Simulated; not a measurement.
# NaHO (P2_1/m): what size, symmetry and threads cost in G0W0, part 2 of 2

Wanted: scaling of time and memory of G0W0 for NaHO (P2_1/m), at one physical accuracy.

G0W0 on LDA, plane waves, PAW. Known limits of the many-body steps: not at the basis limit; coarse k mesh.

So far. Step 7 (8 threads, 4×4×2 mesh): Against the run with 4×4×2 mesh, 64 empty bands, screening to 60 eV, the gap moves by +0.000 eV. Step 8 (12 atoms (1×2×1 cells), 4×2×2 mesh): The gap on the mesh goes from 2.93 eV to 5.53 eV, a correction of +2.60 eV. Between the two edge states, bare exchange in place of the xc potential would open the gap by 10.39 eV, and correlation takes back 7.78 eV.

## 9. 24 atoms (2×2×1 cells), 2×2×2 mesh

Contents of input.yaml:

```yaml
crystal:
  lattice:
    - [6.7557856988, 0.0, 0.0]
    - [0.0, 6.7441272, 0.0]
    - [-1.5551686054, 0.0, 5.386956247]
  atoms:
    - { symbol: Na, position: [0.33334921, 0.125, 0.8209722822] }
    - { symbol: Na, position: [0.16665079, 0.375, 0.1790277178] }
    - { symbol: H, position: [0.4835092895, 0.125, 0.4216768019] }
    - { symbol: H, position: [0.0164907105, 0.375, 0.5783231981] }
    - { symbol: O, position: [0.0717200886, 0.375, 0.7586469951] }
    - { symbol: O, position: [0.4282799114, 0.125, 0.2413530049] }
    - { symbol: Na, position: [0.33334921, 0.625, 0.8209722822] }
    - { symbol: Na, position: [0.16665079, 0.875, 0.1790277178] }
    - { symbol: H, position: [0.4835092895, 0.625, 0.4216768019] }
    - { symbol: H, position: [0.0164907105, 0.875, 0.5783231981] }
    - { symbol: O, position: [0.0717200886, 0.875, 0.7586469951] }
    - { symbol: O, position: [0.4282799114, 0.625, 0.2413530049] }
    - { symbol: Na, position: [0.83334921, 0.125, 0.8209722822] }
    - { symbol: Na, position: [0.66665079, 0.375, 0.1790277178] }
    - { symbol: H, position: [0.9835092895, 0.125, 0.4216768019] }
    - { symbol: H, position: [0.5164907105, 0.375, 0.5783231981] }
    - { symbol: O, position: [0.5717200886, 0.375, 0.7586469951] }
    - { symbol: O, position: [0.9282799114, 0.125, 0.2413530049] }
    - { symbol: Na, position: [0.83334921, 0.625, 0.8209722822] }
    - { symbol: Na, position: [0.66665079, 0.875, 0.1790277178] }
    - { symbol: H, position: [0.9835092895, 0.625, 0.4216768019] }
    - { symbol: H, position: [0.5164907105, 0.875, 0.5783231981] }
    - { symbol: O, position: [0.5717200886, 0.875, 0.7586469951] }
    - { symbol: O, position: [0.9282799114, 0.625, 0.2413530049] }
kpoints:
  mp_grid: { grid: [2, 2, 2] }
hamiltonian:
  xc: lda
scf:
  occupations: { method: fixed }
gw:
  n_empty_bands: 256
  ecut_chi: 60.0
  qp_bands: [v1, c1]
  qp_kpoints: band_edges
  screening: { model: contour_deformation }
```

Command:

```console
> dft run input.yaml --threads 16 --pin off --max-ram 36864MiB --backend cpu --events-out ev --progress --plain --runs-dir out
```

Numbers of over 12 decimals in the logs are rounded to 6 here.

Output:

```text
[...]
Crystal: 24 atoms, lattice volume = 245.440 Å³
Basis set: ecut = 420 eV, 4797 PW (Γ)
Bands: 88, of which v1, the nominal top of the filled ones, is band 64 counted from 1 (63 counted from 0)
Symmetry: 16 space group operations
[...]
k-points: 8
[...]
3    65      6.7922    -7.3052    -3.2733   -12.2780  0.8249     8.5522     8.4917  root
[...]
6    64      1.2412   -25.1479     4.6236   -19.2529  0.7568    -0.0702    -0.0302  root
     6    65      7.1127    -8.1765    -3.1522   -13.0513  0.8199     8.9009     8.8352  root
     7    64      1.2694   -25.2164     4.6497   -19.2884  0.7565    -0.0500    -0.0089  root
     7    65      7.4492    -7.7344    -3.2809   -12.7685  0.8179     9.2719     9.2024  root
[key lines of the parts left out:]
SCF converged after 7 iterations
Free energy (F): -16312.066071 eV
Fermi energy:    1.838055 eV
```

Elapsed: 19 s, on 16 threads of Arm Neoverse V2, shared host; peak memory 2.5 GiB.

Numbers from this step:

| Item | Value |
| --- | --- |
| bands summed | 320 |
| RPA ε∞ on this mesh (eigenvalues) | 2.317, 2.437, 2.652 |
| plane waves in the screening matrix | 273 |
| G0W0 gap on the mesh | 5.531 eV |
| k of the valence top | 0, 0, 0 |
| k of the conduction bottom | 0, 0, 0 |
| starting gap on the mesh | 2.927 eV |
| least direct G0W0 gap on the computed points | 5.531 eV |

The gap on the mesh goes from 2.93 eV to 5.53 eV, a correction of +2.60 eV. Between the two edge states, bare exchange in place of the xc potential would open the gap by 10.39 eV, and correlation takes back 7.78 eV.

## 10. 48 atoms (2×2×2 cells), 2×2×1 mesh

Contents of input.yaml:

```yaml
crystal:
  lattice:
    - [6.7557856988, 0.0, 0.0]
    - [0.0, 6.7441272, 0.0]
    - [-3.1103372108, 0.0, 10.773912494]
  atoms:
    - { symbol: Na, position: [0.33334921, 0.125, 0.4104861411] }
    - { symbol: Na, position: [0.16665079, 0.375, 0.0895138589] }
    - { symbol: H, position: [0.4835092895, 0.125, 0.210838401] }
    - { symbol: H, position: [0.0164907105, 0.375, 0.289161599] }
    - { symbol: O, position: [0.0717200886, 0.375, 0.3793234976] }
    - { symbol: O, position: [0.4282799114, 0.125, 0.1206765024] }
    - { symbol: Na, position: [0.33334921, 0.125, 0.9104861411] }
    - { symbol: Na, position: [0.16665079, 0.375, 0.5895138589] }
    - { symbol: H, position: [0.4835092895, 0.125, 0.710838401] }
    - { symbol: H, position: [0.0164907105, 0.375, 0.789161599] }
    - { symbol: O, position: [0.0717200886, 0.375, 0.8793234976] }
    - { symbol: O, position: [0.4282799114, 0.125, 0.6206765024] }
    - { symbol: Na, position: [0.33334921, 0.625, 0.4104861411] }
    - { symbol: Na, position: [0.16665079, 0.875, 0.0895138589] }
    - { symbol: H, position: [0.4835092895, 0.625, 0.210838401] }
    - { symbol: H, position: [0.0164907105, 0.875, 0.289161599] }
    - { symbol: O, position: [0.0717200886, 0.875, 0.3793234976] }
    - { symbol: O, position: [0.4282799114, 0.625, 0.1206765024] }
    - { symbol: Na, position: [0.33334921, 0.625, 0.9104861411] }
    - { symbol: Na, position: [0.16665079, 0.875, 0.5895138589] }
    - { symbol: H, position: [0.4835092895, 0.625, 0.710838401] }
    - { symbol: H, position: [0.0164907105, 0.875, 0.789161599] }
    - { symbol: O, position: [0.0717200886, 0.875, 0.8793234976] }
    - { symbol: O, position: [0.4282799114, 0.625, 0.6206765024] }
    - { symbol: Na, position: [0.83334921, 0.125, 0.4104861411] }
    - { symbol: Na, position: [0.66665079, 0.375, 0.0895138589] }
    - { symbol: H, position: [0.9835092895, 0.125, 0.210838401] }
    - { symbol: H, position: [0.5164907105, 0.375, 0.289161599] }
    - { symbol: O, position: [0.5717200886, 0.375, 0.3793234976] }
    - { symbol: O, position: [0.9282799114, 0.125, 0.1206765024] }
    - { symbol: Na, position: [0.83334921, 0.125, 0.9104861411] }
    - { symbol: Na, position: [0.66665079, 0.375, 0.5895138589] }
    - { symbol: H, position: [0.9835092895, 0.125, 0.710838401] }
    - { symbol: H, position: [0.5164907105, 0.375, 0.789161599] }
    - { symbol: O, position: [0.5717200886, 0.375, 0.8793234976] }
    - { symbol: O, position: [0.9282799114, 0.125, 0.6206765024] }
    - { symbol: Na, position: [0.83334921, 0.625, 0.4104861411] }
    - { symbol: Na, position: [0.66665079, 0.875, 0.0895138589] }
    - { symbol: H, position: [0.9835092895, 0.625, 0.210838401] }
    - { symbol: H, position: [0.5164907105, 0.875, 0.289161599] }
    - { symbol: O, position: [0.5717200886, 0.875, 0.3793234976] }
    - { symbol: O, position: [0.9282799114, 0.625, 0.1206765024] }
    - { symbol: Na, position: [0.83334921, 0.625, 0.9104861411] }
    - { symbol: Na, position: [0.66665079, 0.875, 0.5895138589] }
    - { symbol: H, position: [0.9835092895, 0.625, 0.710838401] }
    - { symbol: H, position: [0.5164907105, 0.875, 0.789161599] }
    - { symbol: O, position: [0.5717200886, 0.875, 0.8793234976] }
    - { symbol: O, position: [0.9282799114, 0.625, 0.6206765024] }
kpoints:
  mp_grid: { grid: [2, 2, 1] }
hamiltonian:
  xc: lda
scf:
  occupations: { method: fixed }
gw:
  n_empty_bands: 512
  ecut_chi: 60.0
  qp_bands: [v1, c1]
  qp_kpoints: band_edges
  screening: { model: contour_deformation }
```

Output:

```text
[...]
Crystal: 48 atoms, lattice volume = 490.880 Å³
Basis set: ecut = 420 eV, 9589 PW (Γ)
Bands: 176, of which v1, the nominal top of the filled ones, is band 128 counted from 1 (127 counted from 0)
Symmetry: 32 space group operations
[...]
k-points: 4
[...]
1   128      1.7534   -26.0037     4.6840   -20.1151  0.7593     0.5156     0.5488  root
     1   129      6.1546    -8.1220    -2.9828   -12.6960  0.8275     7.7934     7.7458  root
     2   128      1.7924   -25.9819     4.6188   -20.2060  0.7608     0.6058     0.6353  root
     2   129      6.1556    -7.9922    -3.0909   -12.7186  0.8286     7.8408     7.7911  root
     3   128      1.2694   -25.2165     4.6494   -19.2884  0.7565    -0.0504    -0.0093  root
     3   129      7.1127    -8.1765    -3.1525   -13.0512  0.8199     8.9006     8.8349  root
[key lines of the parts left out:]
SCF converged after 8 iterations
Free energy (F): -32624.132147 eV
Fermi energy:    1.837995 eV
```

Elapsed: 59 s, on 16 threads; peak memory 5.4 GiB.

Numbers from this step:

```
bands summed                                 : 640
RPA ε∞ on this mesh (eigenvalues)            : 2.317, 2.437, 2.652
plane waves in the screening matrix          : 531
G0W0 gap on the mesh                         : 5.531 eV
k of the valence top                         : 0, 0, 0
k of the conduction bottom                   : 0, 0, 0
starting gap on the mesh                     : 2.927 eV
least direct G0W0 gap on the computed points : 5.531 eV
```

The gap on the mesh goes from 2.93 eV to 5.53 eV, a correction of +2.60 eV. Between the two edge states, bare exchange in place of the xc potential would open the gap by 10.39 eV, and correlation takes back 7.78 eV.

## 11. 96 atoms (2×4×2 cells), 2×1×1 mesh

Contents of input.yaml:

```yaml
crystal:
  lattice:
    - [6.7557856988, 0.0, 0.0]
    - [0.0, 13.4882544, 0.0]
    - [-3.1103372108, 0.0, 10.773912494]
  atoms:
    - { symbol: Na, position: [0.33334921, 0.0625, 0.4104861411] }
    - { symbol: Na, position: [0.16665079, 0.1875, 0.0895138589] }
    - { symbol: H, position: [0.4835092895, 0.0625, 0.210838401] }
    - { symbol: H, position: [0.0164907105, 0.1875, 0.289161599] }
    - { symbol: O, position: [0.0717200886, 0.1875, 0.3793234976] }
    - { symbol: O, position: [0.4282799114, 0.0625, 0.1206765024] }
    - { symbol: Na, position: [0.33334921, 0.0625, 0.9104861411] }
    - { symbol: Na, position: [0.16665079, 0.1875, 0.5895138589] }
    - { symbol: H, position: [0.4835092895, 0.0625, 0.710838401] }
    - { symbol: H, position: [0.0164907105, 0.1875, 0.789161599] }
    - { symbol: O, position: [0.0717200886, 0.1875, 0.8793234976] }
    - { symbol: O, position: [0.4282799114, 0.0625, 0.6206765024] }
    - { symbol: Na, position: [0.33334921, 0.3125, 0.4104861411] }
    - { symbol: Na, position: [0.16665079, 0.4375, 0.0895138589] }
    - { symbol: H, position: [0.4835092895, 0.3125, 0.210838401] }
    - { symbol: H, position: [0.0164907105, 0.4375, 0.289161599] }
    - { symbol: O, position: [0.0717200886, 0.4375, 0.3793234976] }
    - { symbol: O, position: [0.4282799114, 0.3125, 0.1206765024] }
    - { symbol: Na, position: [0.33334921, 0.3125, 0.9104861411] }
    - { symbol: Na, position: [0.16665079, 0.4375, 0.5895138589] }
    - { symbol: H, position: [0.4835092895, 0.3125, 0.710838401] }
    - { symbol: H, position: [0.0164907105, 0.4375, 0.789161599] }
    - { symbol: O, position: [0.0717200886, 0.4375, 0.8793234976] }
    - { symbol: O, position: [0.4282799114, 0.3125, 0.6206765024] }
    - { symbol: Na, position: [0.33334921, 0.5625, 0.4104861411] }
    - { symbol: Na, position: [0.16665079, 0.6875, 0.0895138589] }
    - { symbol: H, position: [0.4835092895, 0.5625, 0.210838401] }
    - { symbol: H, position: [0.0164907105, 0.6875, 0.289161599] }
    - { symbol: O, position: [0.0717200886, 0.6875, 0.3793234976] }
    - { symbol: O, position: [0.4282799114, 0.5625, 0.1206765024] }
[... 60 atom lines left out ...]
    - { symbol: Na, position: [0.83334921, 0.8125, 0.9104861411] }
    - { symbol: Na, position: [0.66665079, 0.9375, 0.5895138589] }
    - { symbol: H, position: [0.9835092895, 0.8125, 0.710838401] }
    - { symbol: H, position: [0.5164907105, 0.9375, 0.789161599] }
    - { symbol: O, position: [0.5717200886, 0.9375, 0.8793234976] }
    - { symbol: O, position: [0.9282799114, 0.8125, 0.6206765024] }
kpoints:
  mp_grid: { grid: [2, 1, 1] }
hamiltonian:
  xc: lda
scf:
  occupations: { method: fixed }
gw:
  n_empty_bands: 1024
  ecut_chi: 60.0
  qp_bands: [v1, c1]
  qp_kpoints: band_edges
  screening: { model: contour_deformation }
```

Output:

```text
[...]
Crystal: 96 atoms, lattice volume = 981.759 Å³
Basis set: ecut = 420 eV, 19191 PW (Γ)
Bands: 352, of which v1, the nominal top of the filled ones, is band 256 counted from 1 (255 counted from 0)
Symmetry: 64 space group operations
[...]
k-points: 2
[...]
k-point 1: bands = [... 252 lower, 1.7079, 1.7079, 1.7924, 1.7924, 6.1556, 6.1556, 6.6674, 6.6674, ... 92 higher]
[...]
0   256      1.8380   -26.0594     4.5962   -20.3170  0.7616     0.6633     0.6918  root
     0   257      4.7646    -6.3592    -3.1872   -11.0048  0.8434     6.2568     6.2230  root
     1   256      1.7924   -25.9819     4.6186   -20.2059  0.7608     0.6056     0.6351  root
     1   257      6.1556    -7.9922    -3.0909   -12.7186  0.8286     7.8408     7.7911  root
[key lines of the parts left out:]
SCF converged after 8 iterations
Free energy (F): -65248.264293 eV
Fermi energy:    1.837995 eV
```

Wall time 3.8 min (16 threads); peak memory 12 GiB; 44 min of CPU time.

Numbers from this step:

```
bands summed                                 : 1280
RPA ε∞ on this mesh (eigenvalues)            : 2.317, 2.437, 2.652
plane waves in the screening matrix          : 1055
G0W0 gap on the mesh                         : 5.531 eV
k of the valence top                         : 0, 0, 0
k of the conduction bottom                   : 0, 0, 0
starting gap on the mesh                     : 2.927 eV
least direct G0W0 gap on the computed points : 5.531 eV
```

The gap on the mesh goes from 2.93 eV to 5.53 eV, a correction of +2.60 eV. Between the two edge states, bare exchange in place of the xc potential would open the gap by 10.39 eV, and correlation takes back 7.78 eV.

## 12. 192 atoms (4×4×2 cells), 1×1×1 mesh

Contents of input.yaml:

```yaml
crystal:
  lattice:
    - [13.5115713976, 0.0, 0.0]
    - [0.0, 13.4882544, 0.0]
    - [-3.1103372108, 0.0, 10.773912494]
  atoms:
    - { symbol: Na, position: [0.166674605, 0.0625, 0.4104861411] }
    - { symbol: Na, position: [0.083325395, 0.1875, 0.0895138589] }
    - { symbol: H, position: [0.2417546448, 0.0625, 0.210838401] }
    - { symbol: H, position: [0.0082453552, 0.1875, 0.289161599] }
    - { symbol: O, position: [0.0358600443, 0.1875, 0.3793234976] }
    - { symbol: O, position: [0.2141399557, 0.0625, 0.1206765024] }
    - { symbol: Na, position: [0.166674605, 0.0625, 0.9104861411] }
    - { symbol: Na, position: [0.083325395, 0.1875, 0.5895138589] }
    - { symbol: H, position: [0.2417546448, 0.0625, 0.710838401] }
    - { symbol: H, position: [0.0082453552, 0.1875, 0.789161599] }
    - { symbol: O, position: [0.0358600443, 0.1875, 0.8793234976] }
    - { symbol: O, position: [0.2141399557, 0.0625, 0.6206765024] }
    - { symbol: Na, position: [0.166674605, 0.3125, 0.4104861411] }
    - { symbol: Na, position: [0.083325395, 0.4375, 0.0895138589] }
    - { symbol: H, position: [0.2417546448, 0.3125, 0.210838401] }
    - { symbol: H, position: [0.0082453552, 0.4375, 0.289161599] }
    - { symbol: O, position: [0.0358600443, 0.4375, 0.3793234976] }
    - { symbol: O, position: [0.2141399557, 0.3125, 0.1206765024] }
    - { symbol: Na, position: [0.166674605, 0.3125, 0.9104861411] }
    - { symbol: Na, position: [0.083325395, 0.4375, 0.5895138589] }
    - { symbol: H, position: [0.2417546448, 0.3125, 0.710838401] }
    - { symbol: H, position: [0.0082453552, 0.4375, 0.789161599] }
    - { symbol: O, position: [0.0358600443, 0.4375, 0.8793234976] }
    - { symbol: O, position: [0.2141399557, 0.3125, 0.6206765024] }
    - { symbol: Na, position: [0.166674605, 0.5625, 0.4104861411] }
    - { symbol: Na, position: [0.083325395, 0.6875, 0.0895138589] }
    - { symbol: H, position: [0.2417546448, 0.5625, 0.210838401] }
    - { symbol: H, position: [0.0082453552, 0.6875, 0.289161599] }
    - { symbol: O, position: [0.0358600443, 0.6875, 0.3793234976] }
    - { symbol: O, position: [0.2141399557, 0.5625, 0.1206765024] }
[... 156 atom lines left out ...]
    - { symbol: Na, position: [0.916674605, 0.8125, 0.9104861411] }
    - { symbol: Na, position: [0.833325395, 0.9375, 0.5895138589] }
    - { symbol: H, position: [0.9917546448, 0.8125, 0.710838401] }
    - { symbol: H, position: [0.7582453552, 0.9375, 0.789161599] }
    - { symbol: O, position: [0.7858600443, 0.9375, 0.8793234976] }
    - { symbol: O, position: [0.9641399557, 0.8125, 0.6206765024] }
kpoints:
  mp_grid: { grid: [1, 1, 1] }
hamiltonian:
  xc: lda
scf:
  occupations: { method: fixed }
gw:
  n_empty_bands: 2048
  ecut_chi: 60.0
  qp_bands: [v1, c1]
  qp_kpoints: band_edges
  screening: { model: contour_deformation }
```

Output:

```text
[...]
Crystal: 192 atoms, lattice volume = 1963.519 Å³
Basis set: ecut = 420 eV, 38367 PW (Γ)
Bands: 704, of which v1, the nominal top of the filled ones, is band 512 counted from 1 (511 counted from 0)
Symmetry: 128 space group operations
[...]
k-points: 1
[...]
--- Band table (eV) ---
  k-point 0: bands = [... 508 lower, 1.7924, 1.7924, 1.8034, 1.8380, 4.7646, 5.9915, 6.1546, 6.1546, ... 188 higher]
[...]
gw.qp_kpoints: band_edges: 1 of 1 stored k-point solved, in 1 pass; an edge of the gap read off the rows below is read off those points alone
[...]
0   512      1.8380   -26.0594     4.5963   -20.3170  0.7616     0.6633     0.6918  root
     0   513      4.7646    -6.3592    -3.1873   -11.0048  0.8434     6.2567     6.2229  root
[key lines of the parts left out:]
SCF converged after 8 iterations
Free energy (F): -130496.528586 eV
Fermi energy:    1.837996 eV
```

Run time: 10 min. Hardware: 16 threads; peak memory 21 GiB.

This step gave:

- bands summed: 2560
- RPA ε∞ on this mesh (eigenvalues): 2.317, 2.437, 2.652
- plane waves in the screening matrix: 2077
- G0W0 gap on the mesh: 5.531 eV
- k of the valence top: 0, 0, 0
- k of the conduction bottom: 0, 0, 0
- starting gap on the mesh: 2.927 eV
- least direct G0W0 gap on the computed points: 5.531 eV

The gap on the mesh goes from 2.93 eV to 5.53 eV, a correction of +2.60 eV. Between the two edge states, bare exchange in place of the xc potential would open the gap by 10.39 eV, and correlation takes back 7.78 eV.

## 13. The runs together

A supercell on the folded mesh samples the same points as the primitive cell, so the gap should stay. Times are wall times on shared hardware, named with each run.

```tsv
run	mesh	irreducible k	bands	screening plane waves	threads	gap (eV)	time	CPU time	host memory (GiB)
6 atoms (1×1×1 cells)	4×4×2	18	80	69	16	5.531	2.7 s	27 s	0.54
no symmetry	4×4×2	20	80	69	16	5.531	4.1 s	44 s	0.74
1 thread	4×4×2	18	80	69	1	5.531	19 s	19 s	0.30
2 threads	4×4×2	18	80	69	2	5.531	11 s	20 s	0.3
4 threads	4×4×2	18	80	69	4	5.531	5.9 s	21 s	0.33
8 threads	4×4×2	18	80	69	8	5.531	3.8 s	23 s	0.40
12 atoms (1×2×1 cells)	4×2×2	12	160	137	16	5.531	6.9 s	82 s	1.1
24 atoms (2×2×1 cells)	2×2×2	8	320	273	16	5.531	19 s	4.5 min	2.5
48 atoms (2×2×2 cells)	2×2×1	4	640	531	16	5.531	59 s	13 min	5.4
96 atoms (2×4×2 cells)	2×1×1	2	1280	1055	16	5.531	3.8 min	44 min	12
192 atoms (4×4×2 cells)	1×1×1	1	2560	2077	16	5.531	10 min	2.6 h	21
```

## 14. Summary of results

```
6 atoms (1×1×1 cells)   : 2.7 s, gap 5.53 eV
no symmetry             : 4.1 s, gap 5.53 eV
1 thread                : 19 s, gap 5.53 eV
2 threads               : 11 s, gap 5.53 eV
4 threads               : 5.9 s, gap 5.53 eV
8 threads               : 3.8 s, gap 5.53 eV
12 atoms (1×2×1 cells)  : 6.9 s, gap 5.53 eV
24 atoms (2×2×1 cells)  : 19 s, gap 5.53 eV
48 atoms (2×2×2 cells)  : 59 s, gap 5.53 eV
96 atoms (2×4×2 cells)  : 3.8 min, gap 5.53 eV
192 atoms (4×4×2 cells) : 10 min, gap 5.53 eV
```

What this shows: From 6 to 192 atoms the gap stays within 0.000 eV, while the time grows 235-fold. Over the last step it grows as about the power 1.5 of the size; fewer k points offset part of the fourth-power cost of the screening. Without symmetry the mesh holds 20 points in place of 18, the time changes by less than twofold and the gap changes by +0.000 eV. Going from 1 to 16 threads speeds the run 7.0-fold, an efficiency of about 44 %. The host was shared, so single times are good to a factor of about two.

[Paths, hosts, dates, memory and timing lines, banners, echoed tables and standing remarks are left out of the program output.]

[Logs are printed without paths, hosts, clocks, repeated set-up lines and the standing remarks that a program may print on its own settings, such as how far it seeks lower states.]

[Runs of the session that timed out or met a known fault of the program may be left out.]

[Cells called generated may have been cut or substituted from an entry of the Crystallography Open Database or the Materials Project.]

[Hosts, paths, dates, database ids (printed as entryN), source tags and the programs' standing remarks are cut or masked in the printed files.]
